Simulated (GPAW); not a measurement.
# Core-hole calculation of the Li K edge in Li2O (Fm-3m)

What does one-electron theory with a core hole give for the Li K edge of Li2O (Fm-3m)?

Method: X-ray absorption from dipole matrix elements to empty bands, plane-wave PAW PBE, in GPAW 26.7.0.

## (1) The starting structure

It takes space group Fm-3m (No. 225, cubic). Conventional cell: a = 4.610 Å, b = 4.610 Å, c = 4.610 Å, α = 90.00°, β = 90.00°, γ = 90.00°. O has 8 Li at 2.00 Å nearest. Nearest to Li lie 4 O at 2.00 Å. Farther neighbours and most contacts between anions are not listed.

Structure file:

```cif
data_structure
_symmetry_space_group_name_H-M 'P 1'
_symmetry_Int_Tables_number 1
_cell_length_a 3.2598
_cell_length_b 3.2598
_cell_length_c 3.2598
_cell_angle_alpha 60.000
_cell_angle_beta 60.000
_cell_angle_gamma 60.000
_cell_volume 24.49
loop_
_atom_site_label
_atom_site_type_symbol
_atom_site_fract_x
_atom_site_fract_y
_atom_site_fract_z
_atom_site_occupancy
O1 O 0.00000 0.00000 0.00000 1
Li2 Li 0.75000 0.75000 0.75000 1
Li3 Li 0.25000 0.25000 0.25000 1
```

## (2) The field without a hole

The ground state comes first: it tells whether the system has a gap, which decides how the excited electron is treated.

The input, scf.py:

```python
import numpy as np
from ase import Atoms
from ase.parallel import parprint, paropen
from gpaw import GPAW, PW, FermiDirac, Mixer, MixerDif, setup_paths
from gpaw.test import gen
setup_paths.insert(0, '.')
gen('Li', name='nch1s', xcname='PBE', corehole=(1, 0, 0), write_xml=True)
from gpaw.mpi import world
world.barrier()

atoms = Atoms('OLi2',
    cell=[[0, 2.305, 2.305],
     [2.305, 0, 2.305],
     [2.305, 2.305, 0]],
    scaled_positions=[[0, 0, 0],
     [0.75, 0.75, 0.75],
     [0.25, 0.25, 0.25]],
    pbc=True)
atoms.calc = calc = GPAW(legacy_gpaw=True, mode=PW(500), xc='PBE', setups={1: 'nch1s'},
    kpts={'size': (9, 9, 9), 'gamma': True}, occupations=FermiDirac(0.05),
    charge=0, mixer=Mixer(0.1, 5, 50), maxiter=150,
    convergence={'density': 0.0001}, txt='scf.txt')
energy = atoms.get_potential_energy() + calc.get_reference_energy()
ef = calc.get_fermi_level()
out = dict(energy=energy, fermi=ef, forces=atoms.get_forces().tolist())
parprint(f'all-electron energy {energy:.4f} eV, Fermi level {ef:.4f} eV')
ev = np.array([[calc.get_eigenvalues(k, s) for k in range(len(calc.get_ibz_k_points()))] for s in range(calc.get_number_of_spins())])
out['homo'], out['lumo'], out['counts'] = ev[ev < ef].max(), ev[ev > ef].min(), sorted(set((ev < ef).sum((0, 2)).tolist()))
out['filled'] = (ev[:, 0] < ef).sum(1).tolist()
import json
with paropen('out.json', 'w') as f:
    json.dump(out, f)
```

The run is started by

```
OMP_NUM_THREADS=1 mpirun -n 4 gpaw python scf.py
```

Numbers of over 12 decimals in the logs are rounded to 6 here.

Log:

```text
Input parameters:
  convergence: {density: 0.0001}
  kpts: {gamma: True,
         size: (9, 9, 9)}
  maxiter: 150
  mixer: {backend: pulay,
          beta: 0.1,
          method: separate,
          nmaxold: 5,
          weight: 50}
  mode: {ecut: 500.0,
         name: pw}
  occupations: {fixmagmom: False,
                name: fermi-dirac,
                width: 0.05}
  setups: {1: nch1s}
  xc: PBE

Initialize ...

[... PAW data sets ...]

Reference energy: -2446.427965  # eV

Spin-paired calculation

[... convergence settings ...]
Symmetries present (total): 24
  [... symmetry matrices ...]

729 k-points: 9 x 9 x 9 Monkhorst-Pack grid
35 k-points in the irreducible part of the Brillouin zone
       k-points in crystal coordinates                weights
   0:     0.00000000    0.00000000    0.00000000          1/729
   1:     0.11111111    0.11111111    0.00000000          6/729
   2:     0.11111111    0.11111111    0.11111111          8/729
   3:     0.22222222    0.11111111    0.11111111         12/729
   4:     0.22222222    0.22222222    0.00000000          6/729
   5:     0.22222222    0.22222222    0.11111111         24/729
   6:     0.22222222    0.22222222    0.22222222          8/729
   7:     0.33333333    0.22222222    0.11111111         24/729
   8:     0.33333333    0.22222222    0.22222222         24/729
   9:     0.33333333    0.33333333   -0.33333333         12/729
          ...
  34:     0.44444444    0.44444444    0.44444444          8/729

Wave functions: Plane wave expansion
  Cutoff energy: 500.000 eV
  Number of coefficients (min, max): 609, 634
  Pulay-stress correction: 0.000000 eV/Ang^3 (de/decut=0.000000)
  Using FFTW library
  Wavefunction extrapolation:
    Improved wavefunction reuse through dual PAW basis

Occupation numbers: Fermi-Dirac:
  width: 0.0500  # eV

Eigensolver
   Davidson(niter=2)

Densities:
  Coarse grid: 18*18*18 grid
  Fine grid: 36*36*36 grid
  Total Charge: 0.000000

Density mixing:
  Method: separate
  Backend: pulay
  Linear mixing parameter: 0.1
  old densities: 5
  Width of damping distribution: 1.1
  Damping of long wavelength oscillations: 50

[... Hamiltonian set-up ...]
Number of atoms: 3
Number of atomic orbitals: 12
Number of bands in calculation: 9
Number of valence electrons: 8
Bands to converge: occupied

... initialized

Initializing position-dependent things.

Density initialized from atomic densities
Creating initial wave functions:
  9 bands from LCAO basis set

                  Li

           Li

       O

Atomic positions and initial magnetic moments

Positions:
   0 O      0.000000    0.000000    0.000000    ( 0.0000,  0.0000,  0.0000)
   1 Li     3.457500    3.457500    3.457500    ( 0.0000,  0.0000,  0.0000)
   2 Li     1.152500    1.152500    1.152500    ( 0.0000,  0.0000,  0.0000)

Unit cell:
           periodic     x           y           z      points  spacing
  1. axis:    yes    0.000000    2.305000    2.305000    18     0.1479
  2. axis:    yes    2.305000    0.000000    2.305000    18     0.1479
  3. axis:    yes    2.305000    2.305000    0.000000    18     0.1479

  Lengths:   3.259762   3.259762   3.259762
  Angles:   60.000000  60.000000  60.000000

Effective grid spacing dv^(1/3) = 0.1613

iter:   1   -14.838197
iter:   2   -14.428935   -1.74  -0.78
iter:   3   -14.050004   -1.78  -0.88
iter:   4   -14.037433   -2.58  -1.11
iter:   5   -14.045256   -2.92  -1.59
iter:   6   -14.044847   -4.26  -2.13
iter:   7   -14.044395c  -4.48  -2.26
iter:   8   -14.044394c  -6.71  -3.58
iter:   9   -14.044394c  -6.92  -3.80
iter:  10   -14.044394c  -7.20  -3.90
iter:  11   -14.044394c  -8.88c -4.53c

Converged after 11 iterations.

Dipole moment: (-0.002273, -0.002273, -0.002273) |e|*Ang

Energy contributions relative to reference atoms: (reference = -2446.427965)

Kinetic:        +14.134618
Potential:      -12.163199
External:        +0.000000
XC:             -16.061196
Entropy (-ST):   -0.000000
Local:           +0.045383
SIC:             +0.000000
--------------------------
Free energy:    -14.044394
Extrapolated:   -14.044394

Showing only first 2 kpts
 Kpt  Band  Eigenvalues  Occupancy
  0     2      1.38043    2.00000
  0     3      1.38043    2.00000
  0     4      6.65266    0.00000
  0     5     13.35180    0.00000

  1     2      1.19497    2.00000
  1     3      1.19505    2.00000
  1     4      7.05404    0.00000
  1     5     13.47218    0.00000

Fermi level: 2.61368

Gap: 5.072 eV
Transition (v -> c):
  (s=0, k=0, n=3, [0.00, 0.00, 0.00]) -> (s=0, k=30, n=4, [0.44, 0.44, 0.00])
Direct/indirect transitions are different
Direct gap: 5.272 eV
Transition at: (s=0, k=0, n=3, [0.00, 0.00, 0.00])

Forces in eV/Ang:
  0 O     0.00000   -0.00000   -0.00000
  1 Li    0.00000   -0.00000    0.00000
  2 Li    0.00000    0.00000    0.00000
Scalar-relativistic atomic PBE calculation for Li (Lithium, Z=3)
Core hole in 1s state (1s occupation: 2.0)
300 radial gridpoints.
|------------------------------------------------|
|------------------------------------------------|
[... the atom generator's iteration count ...]

Energy contributions:
-------------------------
Kinetic:       +7.404214
XC:            -1.787076
Potential:    -13.069454
-------------------------
Total:         -7.452316

state      eigenvalue         ekin         rmax
-----------------------------------------------
1s^2.0 :    -1.905612     3.585908        0.361
2s^1.0 :    -0.105634     0.232398        3.134
2p^0.0 :    -0.040062     0.135543        3.841
-----------------------------------------------
(units: Bohr and Hartree)

Generating PAW setup
Kinetic energy of the core from tauc = 7.172750
Cutoffs:
rc(s)=2.000
rc(p)=2.000
rc(d)=2.000
rc(vbar)=1.800
rc(comp)=2.000
rc(nct)=2.000

Kinetic energy of the core states: 7.171816
Charge: 0.0
Core electrons: 2.0
Valence electrons: 1.0
Pseudo-core charge: 0.160290
Shape function alpha=2.500
Pseudo-electron charge 1.157039
state    eigenvalue         norm
--------------------------------
2s(1) :    -0.105634     0.996748
*s    :     0.894366
2p(0) :    -0.040062     0.995801
*p    :     0.959938
*d    :     0.000000
--------------------------------

Diagonalizing with gridspacing h=0.050

state   all-electron     PAW
-------------------------------
2s:      -0.105634    -0.105613
2p:      -0.040062    -0.039956
*d:                    0.026585
*f:                    0.060870
-------------------------------
all-electron energy -2460.4724 eV, Fermi level 2.6137 eV
```

The job ended after 5.3 s (4 MPI ranks of Intel Xeon Platinum 8559C (Emerald Rapids), shared host; peak memory 0.18 GiB; 20 s of CPU time).

The mesh shows a gap of 5.07 eV, so the hole is first treated in a charged cell, without the excited electron.

## (3) Spectrum without a core hole, Li atom 2

Without a hole the spectrum is the empty density of states of the right symmetry on the absorber, weighted by matrix elements. It needs only the small cell and serves as the baseline. The data set with a hole of occupation 0 only carries the core orbital.

The absorber has 4 O at 2.00 Å (tetrahedral, site symmetry -43m).

The input, xas.py:

```python
import numpy as np
from ase import Atoms
from ase.parallel import parprint, paropen
from gpaw import GPAW, PW, FermiDirac, Mixer, MixerDif, setup_paths
from gpaw.test import gen
setup_paths.insert(0, '.')
gen('Li', name='nch1s', xcname='PBE', corehole=(1, 0, 0), write_xml=True)
from gpaw.mpi import world
world.barrier()

atoms = Atoms('OLi2',
    cell=[[0, 2.305, 2.305],
     [2.305, 0, 2.305],
     [2.305, 2.305, 0]],
    scaled_positions=[[0, 0, 0],
     [0.75, 0.75, 0.75],
     [0.25, 0.25, 0.25]],
    pbc=True)
atoms.calc = calc = GPAW(legacy_gpaw=True, mode=PW(500), xc='PBE', setups={1: 'nch1s'},
    kpts={'size': (9, 9, 9), 'gamma': True}, occupations=FermiDirac(0.02),
    charge=0, mixer=Mixer(0.1, 5, 50), maxiter=150,
    convergence={'density': 0.0001}, txt='scf.txt')
energy = atoms.get_potential_energy() + calc.get_reference_energy()
ef = calc.get_fermi_level()
out = dict(energy=energy, fermi=ef, forces=atoms.get_forces().tolist())
parprint(f'all-electron energy {energy:.4f} eV, Fermi level {ef:.4f} eV')
ev = np.array([[calc.get_eigenvalues(k, s) for k in range(len(calc.get_ibz_k_points()))] for s in range(calc.get_number_of_spins())])
out['homo'], out['lumo'], out['counts'] = ev[ev < ef].max(), ev[ev > ef].min(), sorted(set((ev < ef).sum((0, 2)).tolist()))
out['filled'] = (ev[:, 0] < ef).sum(1).tolist()

from ase.units import Ha
from gpaw.xas import dipole_matrix_elements
nb = int(calc.get_number_of_electrons() / 2) + 18
top = nb
nscf = calc.fixed_density(kpts={'size': (8, 8, 8), 'gamma': True},
    convergence={'eigenstates': 1.0}, txt='nscf.txt')
nscf.diagonalize_full_hamiltonian(nbands=nb)
cell = atoms.cell.array
ops = [cell.T @ U.T @ np.linalg.inv(cell.T) for U in nscf.wfs.kd.symmetry.op_scc]
filled = [4]  # bands filled in the ground state, by spin
E = np.arange(-25, 34, 0.1)
fwhm = np.interp(E, [4, 25], [0.9, 3.5])
Y, X, zero, highest = 0, 0, 1e9, 1e9
for spin in range(nscf.get_number_of_spins()):
    wfs = nscf.wfs
    A = dipole_matrix_elements(wfs.setups[1])
    eps = np.zeros((wfs.kd.nibzkpts, nb))
    d = np.zeros((3, A.shape[1], wfs.kd.nibzkpts, nb), complex)
    for kpt in wfs.kpt_u:
        if kpt.s == spin and 1 in kpt.P_ani:
            eps[kpt.k] = kpt.eps_n * Ha
            d[:, :, kpt.k] = (kpt.weight * wfs.nspins / 2) ** 0.5 * np.inner(A, kpt.P_ani[1])
    world.sum(eps)
    world.sum(d)
    T = np.einsum('amkn,bmkn->abkn', d, d.conj()).real
    T = sum(np.einsum('ai,ijkn,bj->abkn', R, T, R) for R in ops) / len(ops)
    empty = np.ones_like(eps, bool) & (np.arange(nb) >= filled[spin])
    zero, highest = min(zero, eps[empty].min()), min(highest, eps[:, top - 1].min())
    lines = [(eps, T, empty)] if spin == 0 else lines + [(eps, T, empty)]
for eps, T, empty in lines:
    f = np.einsum('aakn->akn', T).reshape(3, -1)
    x = eps.ravel() - zero
    w = np.interp(x, E, fwhm) / 2.35482
    g = np.exp(-0.5 * ((E[:, None] - x) / w) ** 2) / (w * (2 * np.pi) ** 0.5)
    Y = Y + (f * empty.ravel()) @ g.T
    X = X + (f * ~empty.ravel()) @ g.T
out.update(E=E.round(2).tolist(), xas=Y.tolist(), xes=X.tolist(), zero=zero, valid=highest - zero, nk=len(eps), nb=nb)
for i in range(0, len(E), 10):
    parprint(f'{E[i]:7.2f}', *(f'{v:10.3e}' for v in Y[:, i]))
import json
with paropen('out.json', 'w') as f:
    json.dump(out, f)
```

The run is started by

```
OMP_NUM_THREADS=1 mpirun -n 4 gpaw python xas.py
```

Log:

```text
Input parameters:
  convergence: {density: 0.0001}
  kpts: {gamma: True,
         size: (9, 9, 9)}
  maxiter: 150
  mixer: {backend: pulay,
          beta: 0.1,
          method: separate,
          nmaxold: 5,
          weight: 50}
  mode: {ecut: 500.0,
         name: pw}
  occupations: {fixmagmom: False,
                name: fermi-dirac,
                width: 0.02}
  setups: {1: nch1s}
  xc: PBE

Initialize ...

[...]
*p    :     0.959938
*d    :     0.000000
--------------------------------

Diagonalizing with gridspacing h=0.050

state   all-electron     PAW
-------------------------------
2s:      -0.105634    -0.105613
2p:      -0.040062    -0.039956
*d:                    0.026585
*f:                    0.060870
-------------------------------
all-electron energy -2460.4724 eV, Fermi level 2.6137 eV
[...]
32.00  9.488e-04  9.488e-04  9.488e-04
  33.00  9.016e-04  9.016e-04  9.016e-04
[key lines of the parts left out:]
Converged after 11 iterations.
Dipole moment: (-0.002273, -0.002273, -0.002273) |e|*Ang
Free energy:    -14.044394
Fermi level: 2.61368
```

The job ended after 9.6 s (4 MPI ranks; peak memory 0.22 GiB; 38 s of CPU time).

The Li K spectrum, Li atom 2, no core hole (energy from the lowest empty level; intensity scaled to a mean of 1 over the first 20 eV):

```tsv
E (eV)	intensity
-2.0	0.00
-1.5	0.00
-1.0	0.00
-0.5	0.01
0.0	0.06
0.5	0.20
1.0	0.35
1.5	0.47
2.0	0.55
2.5	0.51
3.0	0.36
3.5	0.18
4.0	0.05
4.5	0.12
5.0	0.56
5.5	1.07
6.0	1.22
6.5	1.44
7.0	2.09
7.5	2.71
8.0	2.79
8.5	2.28
9.0	1.55
9.5	0.98
10.0	0.75
10.5	0.75
11.0	0.79
11.5	0.83
12.0	0.92
12.5	1.00
13.0	1.03
13.5	1.01
14.0	0.96
14.5	0.89
15.0	0.80
15.5	0.74
16.0	0.74
16.5	0.82
17.0	0.94
17.5	1.08
18.0	1.23
18.5	1.37
19.0	1.48
19.5	1.55
20.0	1.55
20.5	1.51
21.0	1.43
21.5	1.32
22.0	1.19
22.5	1.04
23.0	0.90
23.5	0.78
24.0	0.70
24.5	0.64
25.0	0.60
25.5	0.57
26.0	0.53
26.5	0.48
27.0	0.43
27.5	0.38
28.0	0.34
28.5	0.31
29.0	0.29
29.5	0.28
30.0	0.27
30.5	0.27
31.0	0.26
31.5	0.26
32.0	0.25
```

Main maxima below 24 eV (height): 2.1 eV (0.55), 7.8 eV (2.84), 13.0 eV (1.03) and 19.8 eV (1.56). A K edge sees empty p states on the absorber.

The same matrix elements for filled bands give the Li K emission of Li atom 2 (ground-state approximation; energy from the lowest empty level, largest value 1):

```tsv
E (eV)	emission
-24.00	0.00
-23.25	0.00
-22.50	0.00
-21.75	0.00
-21.00	0.04
-20.25	0.24
-19.50	0.04
-18.75	0.00
-18.00	0.00
-17.25	0.00
-16.50	0.00
-15.75	0.00
-15.00	0.00
-14.25	0.00
-13.50	0.00
-12.75	0.00
-12.00	0.00
-11.25	0.00
-10.50	0.00
-9.75	0.00
-9.00	0.00
-8.25	0.04
-7.50	0.44
-6.75	0.70
-6.00	1.00
-5.25	0.47
-4.50	0.03
-3.75	0.00
-3.00	0.00
-2.25	0.00
-1.50	0.00
-0.75	0.00
0.00	0.00
0.75	0.00
1.50	0.00
2.25	0.00
3.00	0.00
```

Emission maxima: -20.2 eV (0.24) and -6.0 eV (1.00).

## (4) Reference energy of the supercell

The photon energy needs a difference of total energies, so the cell and mesh of the coming hole run are first run without a hole.

Edit scf.py of step 2 so:

```diff
@@ -10,12 +10,33 @@
 
-atoms = Atoms('OLi2',
-    cell=[[0, 2.305, 2.305],
-     [2.305, 0, 2.305],
-     [2.305, 2.305, 0]],
+atoms = Atoms('O8Li16',
+    cell=[[0, 4.61, 4.61],
+     [4.61, 0, 4.61],
+     [4.61, 4.61, 0]],
     scaled_positions=[[0, 0, 0],
-     [0.75, 0.75, 0.75],
-     [0.25, 0.25, 0.25]],
+     [0, 0, 0.5],
+     [0, 0.5, 0],
+     [0.5, 0, 0],
+     [0, 0.5, 0.5],
+     [0.5, 0, 0.5],
+     [0.5, 0.5, 0],
+     [0.5, 0.5, 0.5],
+     [0.375, 0.375, 0.375],
+     [0.375, 0.375, 0.875],
+     [0.375, 0.875, 0.375],
+     [0.875, 0.375, 0.375],
+     [0.375, 0.875, 0.875],
+     [0.875, 0.375, 0.875],
+     [0.875, 0.875, 0.375],
+     [0.875, 0.875, 0.875],
+     [0.125, 0.125, 0.125],
+     [0.125, 0.125, 0.625],
+     [0.125, 0.625, 0.125],
+     [0.625, 0.125, 0.125],
+     [0.125, 0.625, 0.625],
+     [0.625, 0.125, 0.625],
+     [0.625, 0.625, 0.125],
+     [0.625, 0.625, 0.625]],
     pbc=True)
-atoms.calc = calc = GPAW(legacy_gpaw=True, mode=PW(500), xc='PBE', setups={1: 'nch1s'},
-    kpts={'size': (9, 9, 9), 'gamma': True}, occupations=FermiDirac(0.05),
+atoms.calc = calc = GPAW(legacy_gpaw=True, mode=PW(500), xc='PBE', setups={8: 'nch1s'},
+    kpts={'size': (4, 4, 4), 'gamma': True}, occupations=FermiDirac(0.02),
     charge=0, mixer=Mixer(0.1, 5, 50), maxiter=150,
```

The run is started by

```
OMP_NUM_THREADS=1 mpirun -n 4 gpaw python scf.py
```

Log:

```text
Input parameters:
  convergence: {density: 0.0001}
  kpts: {gamma: True,
         size: (4, 4, 4)}
  maxiter: 150
  mixer: {backend: pulay,
          beta: 0.1,
          method: separate,
          nmaxold: 5,
          weight: 50}
  mode: {ecut: 500.0,
         name: pw}
  occupations: {fixmagmom: False,
                name: fermi-dirac,
                width: 0.02}
  setups: {8: nch1s}
  xc: PBE

Initialize ...

[...]
--------------------------------
2s(1) :    -0.105634     0.996748
*s    :     0.894366
2p(0) :    -0.040062     0.995801
*p    :     0.959938
*d    :     0.000000
--------------------------------

Diagonalizing with gridspacing h=0.050

state   all-electron     PAW
-------------------------------
2s:      -0.105634    -0.105613
2p:      -0.040062    -0.039956
*d:                    0.026585
*f:                    0.060870
-------------------------------
all-electron energy -19683.4760 eV, Fermi level 2.6045 eV
[key lines of the parts left out:]
Converged after 13 iterations.
Dipole moment: (0.001682, 0.001682, 0.001682) |e|*Ang
Free energy:   -112.052430
Fermi level: 2.60454
```

Wall time 29 s (4 MPI ranks); peak memory 0.35 GiB; 1.9 min of CPU time.

Reference energy: -19683.476 eV with the cores included.

[end of part 1 of 2]

[Banner, clock and machine lines of the logs are left out without a mark of their own.]

[Logs are printed without paths, hosts, clocks, repeated set-up lines and the standing remarks that a program may print on its own settings, such as how far it seeks lower states.]

[Hosts, paths, dates, database ids (printed as entryN), source tags and the programs' standing remarks are cut or masked in the printed files.]

[Lists of maxima count a maximum above −3 eV only where it reaches 4 % of the highest in the window and stands out from its surroundings by 2 % of it (1.5 % where it reaches 55 %); shoulders and weaker maxima are passed over, and of the rest the first, up to two pre-edge ones and the few strongest are named.]
